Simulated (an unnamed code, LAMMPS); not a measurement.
## Glassy 63SiO2-14B2O3-11Na2O-11CaO (mol %) (111 atoms) under strain

How stiff is glassy 63SiO2-14B2O3-11Na2O-11CaO (mol %) (111 atoms), and how do its levels respond to strain?

Program: the unnamed code. Level of theory: Kohn-Sham DFT, PBE, PAW (set soft_2), plane waves. Results are calculated unless marked as measured.

### Step 1. The starting structure

The cell holds 111 atoms: 22 Si, 10 B, 8 Na, 4 Ca and 67 O. Cell: a = 11.311 Å, b = 11.311 Å, c = 11.311 Å, α = 90.0°, β = 90.0°, γ = 90.0°. 111 atoms (22 Si, 10 B, 8 Na, 4 Ca, 67 O) placed at random at 2.33 g/cm³, melted at 3000 K for 20 ps at fixed volume with the Buckingham and Coulomb pair potential of Guillot and Sator (Geochim. Cosmochim. Acta 71, 1249 (2007)) with the boron terms of Wang et al. (J. Non-Cryst. Solids 498, 294 (2018)). Quenched from 3000 K to 300 K at 30 K/ps and fixed volume, held 10 ps at zero pressure.

Limits known from the start: The quench rate of 30 K/ps is many orders above laboratory rates, so the cell is likely richer in defects and strain than a real sample. The starting topology of bonds comes from the classical model, and needn't be the one that DFT or experiment would give. Sampling is at Γ alone.

### Step 2. Single point at the start

A single point comes first, to see the forces before anything moves.

input.yaml

```yaml
crystal:
  lattice:
    - [11.31115, 0.0, 0.0]
    - [0.0, 11.31115, 0.0]
    - [0.0, 0.0, 11.31115]
  atoms:
    - { symbol: Si, position: [0.31972, 0.72005, 0.1937] }
    - { symbol: Si, position: [0.93183, 0.79786, 0.22218] }
    - { symbol: Si, position: [0.99718, 0.8081, 0.9501] }
    - { symbol: Si, position: [0.06293, 0.96813, 0.65726] }
    - { symbol: Si, position: [0.40419, 0.60529, 0.77546] }
    - { symbol: Si, position: [0.52773, 0.82177, 0.3542] }
    - { symbol: Si, position: [0.56864, 0.48239, 0.21968] }
    - { symbol: Si, position: [0.83052, 0.19276, 0.5563] }
    - { symbol: Si, position: [0.81792, 0.60609, 0.545] }
    - { symbol: Si, position: [0.13921, 0.88611, 0.39891] }
    - { symbol: Si, position: [0.07121, 0.48925, 0.52331] }
    - { symbol: Si, position: [0.6042, 0.08929, 0.78847] }
    - { symbol: Si, position: [0.03206, 0.22096, 0.36608] }
    - { symbol: Si, position: [0.30237, 0.28869, 0.36903] }
    - { symbol: Si, position: [0.22713, 0.47679, 0.17474] }
    - { symbol: Si, position: [0.22984, 0.81181, 0.83768] }
    - { symbol: Si, position: [0.27224, 0.12549, 0.6682] }
    - { symbol: Si, position: [0.05596, 0.06865, 0.01476] }
    - { symbol: Si, position: [0.24129, 0.37748, 0.69445] }
    - { symbol: Si, position: [0.89136, 0.07239, 0.22036] }
    - { symbol: Si, position: [0.34552, 0.03743, 0.40999] }
    - { symbol: Si, position: [0.50038, 0.59476, 0.46604] }
    - { symbol: B, position: [0.25742, 0.95924, 0.14541] }
    - { symbol: B, position: [0.40041, 0.55688, 0.0239] }
    - { symbol: B, position: [0.38918, 0.98784, 0.85579] }
    - { symbol: B, position: [0.61417, 0.5355, 0.66914] }
    - { symbol: B, position: [0.08546, 0.29731, 0.89607] }
    - { symbol: B, position: [0.84045, 0.05483, 0.7353] }
    - { symbol: B, position: [0.25374, 0.67729, 0.491] }
    - { symbol: B, position: [0.64076, 0.35234, 0.83879] }
    - { symbol: B, position: [0.00567, 0.43544, 0.26399] }
    - { symbol: B, position: [0.80041, 0.58676, 0.29349] }
    - { symbol: Na, position: [0.88009, 0.4889, 0.79263] }
    - { symbol: Na, position: [0.33471, 0.22657, 0.06776] }
    - { symbol: Na, position: [0.52575, 0.88313, 0.05455] }
    - { symbol: Na, position: [0.67854, 0.60055, 0.96] }
    - { symbol: Na, position: [0.62611, 0.0954, 0.40706] }
    - { symbol: Na, position: [0.5476, 0.13776, 0.21503] }
    - { symbol: Na, position: [0.1258, 0.53124, 0.919] }
    - { symbol: Na, position: [0.75311, 0.80293, 0.72326] }
    - { symbol: Ca, position: [0.82279, 0.88348, 0.40776] }
    - { symbol: Ca, position: [0.75919, 0.35351, 0.33889] }
    - { symbol: Ca, position: [0.85064, 0.34442, 0.07274] }
    - { symbol: Ca, position: [0.52514, 0.29968, 0.58368] }
    - { symbol: O, position: [0.77635, 0.15397, 0.24714] }
    - { symbol: O, position: [0.32153, 0.49482, 0.71009] }
    - { symbol: O, position: [0.70175, 0.55521, 0.22146] }
    - { symbol: O, position: [0.09472, 0.17951, 0.93782] }
    - { symbol: O, position: [0.16699, 0.03476, 0.10243] }
    - { symbol: O, position: [0.22952, 0.78906, 0.44859] }
    - { symbol: O, position: [0.31716, 0.71706, 0.77129] }
    - { symbol: O, position: [0.07021, 0.94488, 0.51605] }
    - { symbol: O, position: [0.31933, 0.25944, 0.66231] }
    - { symbol: O, position: [0.84106, 0.70559, 0.28112] }
    - { symbol: O, position: [0.97368, 0.30858, 0.26539] }
    - { symbol: O, position: [0.14444, 0.88354, 0.74026] }
    - { symbol: O, position: [0.69967, 0.38453, 0.94237] }
    - { symbol: O, position: [0.43554, 0.55603, 0.90498] }
    - { symbol: O, position: [0.45785, 0.94451, 0.40162] }
    - { symbol: O, position: [0.08359, 0.46225, 0.16475] }
    - { symbol: O, position: [0.12494, 0.74215, 0.91728] }
    - { symbol: O, position: [0.94124, 0.53352, 0.57611] }
    - { symbol: O, position: [0.36839, 0.62999, 0.50038] }
    - { symbol: O, position: [0.42966, 0.75611, 0.27363] }
    - { symbol: O, position: [0.55551, 0.10102, 0.65485] }
    - { symbol: O, position: [0.73274, 0.02241, 0.78987] }
    - { symbol: O, position: [0.1713, 0.34173, 0.81993] }
    - { symbol: O, position: [0.00251, 0.0897, 0.31401] }
    - { symbol: O, position: [0.60626, 0.23177, 0.8235] }
    - { symbol: O, position: [0.89644, 0.50151, 0.25555] }
    - { symbol: O, position: [0.5314, 0.62584, 0.72239] }
    - { symbol: O, position: [0.38658, 0.17046, 0.35565] }
    - { symbol: O, position: [0.1288, 0.10219, 0.67014] }
    - { symbol: O, position: [0.26883, 0.36128, 0.24594] }
    - { symbol: O, position: [0.29204, 0.4886, 0.04687] }
    - { symbol: O, position: [0.89453, 0.75729, 0.86892] }
    - { symbol: O, position: [0.17382, 0.23301, 0.40076] }
    - { symbol: O, position: [0.06497, 0.45398, 0.38193] }
    [... 27 atom lines left out ...]
    - { symbol: O, position: [0.36228, 0.37259, 0.45909] }
    - { symbol: O, position: [0.01554, 0.95126, 0.94413] }
    - { symbol: O, position: [0.73062, 0.28709, 0.53177] }
    - { symbol: O, position: [0.32578, 0.89496, 0.90414] }
    - { symbol: O, position: [0.32369, 0.06985, 0.79328] }
    - { symbol: O, position: [0.04008, 0.82826, 0.31586] }
kpoints:
  mp_grid: { grid: [1, 1, 1] }
hamiltonian:
  xc: pbe
scf:
  occupations: { method: gaussian, width: 0.025 }
output:
  forces: true
```

Command:

```console
$ dft run input.yaml --threads 4 --pin off --max-ram 8192MiB --backend cpu --events-out ev --progress --plain --runs-dir out
```

Output:

```text
[...]
Pseudopotentials: kind: paw
Pseudopotential: Si, paw, valence charge 4, recommended cutoff 420 eV (normal), Si.paw
Pseudopotential: B, paw, valence charge 3, recommended cutoff 420 eV (normal), B.paw
Pseudopotential: Na, paw, valence charge 9, recommended cutoff 420 eV (normal), Na.paw
Pseudopotential: Ca, paw, valence charge 10, recommended cutoff 420 eV (normal), Ca.paw
Pseudopotential: O, paw, valence charge 6, recommended cutoff 420 eV (normal), O.paw
[...]
Crystal: 111 atoms, lattice volume = 1447.172 Å³
Basis set: ecut = 420 eV, 28353 PW (Γ), exchange–correlation on 160×160×160 points (8 copies of the dense FFT grid, shifted against one another)
Bands: 427, of which v1, the nominal top of the filled ones, is band 316 counted from 1 (315 counted from 0)
Symmetry: 1 space group operations
Space group: P1 (ITA 1), of the structure as read, at distance tolerance 1.1e-4 Å
k-points: 1
[...]
Initial density: superposition of atomic densities (neutral atoms: chi_scale 0, normalization atom), corrected by the library's trained network
Initial wavefunctions: pseudopotential atomic-orbital guess
[...]
SCF iter   1: F=—  HF=-72833.449940 eV  |F-HF|=—  |Δ(HF+E_count)|=         —  Δρ=2.33e-3  dr2=1.04e-1  ethr=1.77e-3  ⟨swp⟩=7.0  Hψ=2068  notcnv=0  defer=86
preconditioner: auto → Resta (q_TF=auto, 2.376 Å⁻¹)  ε∞=3.0  [insulator: Δε(μ)=3.031 eV  Ē_g=17.049 eV  σ=0.025 eV  W_gap=1.00  n_scr=340 (ndim 8)  ℏωp=24.1 eV  f_vac=0.160  D(μ)=0.00/eV (n_scr^D=0)  ε∞_Penn≈3.0]
SCF iter   2: F=—  HF=-72833.448012 eV  |F-HF|=—  |Δ(HF+E_count)|=   1.93e-3  Δρ=1.26e-3  dr2=2.58e-2  ethr=1.64e-5  ⟨swp⟩=2.0  Hψ=697  notcnv=0  defer=104
SCF iter   3: F=—  HF=-72833.451154 eV  |F-HF|=—  |Δ(HF+E_count)|=   3.14e-3  Δρ=6.05e-4  dr2=7.22e-3  ethr=4.09e-6  ⟨swp⟩=2.0  Hψ=540  notcnv=0  defer=43
automatic band count: iteration 3 solves 366 bands in place of 427: the levels show a gap, and the empty bands left out lie too high to hold charge; the band table lists the bands solved (type scf.n_extra_bands for more)
SCF iter   4: F=—  HF=-72833.450937 eV  |F-HF|=—  |Δ(HF+E_count)|=   2.17e-4  Δρ=1.87e-4  dr2=7.70e-4  ethr=1.14e-6  ⟨swp⟩=2.0  Hψ=541  notcnv=0  defer=43
SCF iter   5: F=—  HF=-72833.451049 eV  |F-HF|=—  |Δ(HF+E_count)|=   1.12e-4  Δρ=1.31e-4  dr2=2.46e-4  ethr=1.22e-7  ⟨swp⟩=2.0  Hψ=624  notcnv=0  defer=43
[...]
SCF iter   9: F=—  HF=-72833.448769 eV  |F-HF|=—  |Δ(HF+E_count)|=   1.64e-9  Δρ=3.04e-6  dr2=1.62e-7  ethr=2.90e-10  ⟨swp⟩=2.0  Hψ=553  notcnv=0  defer=43
SCF iter  10: F=-72833.448769 eV  HF=-72833.448769 eV  |F-HF|=1.87e-8  |Δ(HF+E_count)|=   1.30e-7  Δρ=2.06e-6  dr2=5.47e-8  ethr=1.58e-11  ⟨swp⟩=5.0  Hψ=1209  notcnv=0
SCF 1 converged in 10 iterations: F = -72833.448769 eV  dr2 = 5.47e-8
[...]
SCF converged after 10 iterations
Free energy (F): -72833.448769 eV
Harris-Foulkes:  -72833.448769 eV  (|F-HF|=1.87e-8)
Internal energy: -72833.448769 eV  (E = F + TS)
E sigma→0 (E₀):  -72833.448769 eV
Fermi energy:    5.388440 eV
--- Per-component energies (eV) ---
[...]
Σ components = -72833.448769   (vs F -72833.448769, Δ=0.00e0)
--- Forces (eV/Å), atoms counted from 1 ---
  atom   1  Si    -0.68905749     0.14552660    -1.90880546
  atom   2  Si     1.55631627    -0.11026796    -1.79452607
  atom   3  Si    -1.26044288    -0.59259098    -0.46171023
  atom   4  Si     1.72124053     1.68649487    -0.02747626
[...]
atom 111  O     -0.81361929    -0.49529889    -0.26634160
  max |Σ_I F_I| component: 9.63e-5 eV/Å
```

It took 9.4 s on 4 threads of Intel Xeon Platinum 8488C (Sapphire Rapids), shared host; peak memory 2.1 GiB.

In the SCF lines HF is the Harris–Foulkes energy and dr2 the Hartree energy of the density residual, in eV; the loop may stop once dr2 is under the threshold and the program's other checks hold. Hψ counts applications of the Hamiltonian.

The r.m.s. force at the start is 1.0 eV/Å.

[end of part 1 of 4]

[Logs are printed without paths, hosts, clocks, repeated set-up lines and the standing remarks that a program may print on its own settings, such as how far it seeks lower states.]

[Hosts, paths, dates, database ids (printed as entryN), source tags and the programs' standing remarks are cut or masked in the printed files.]
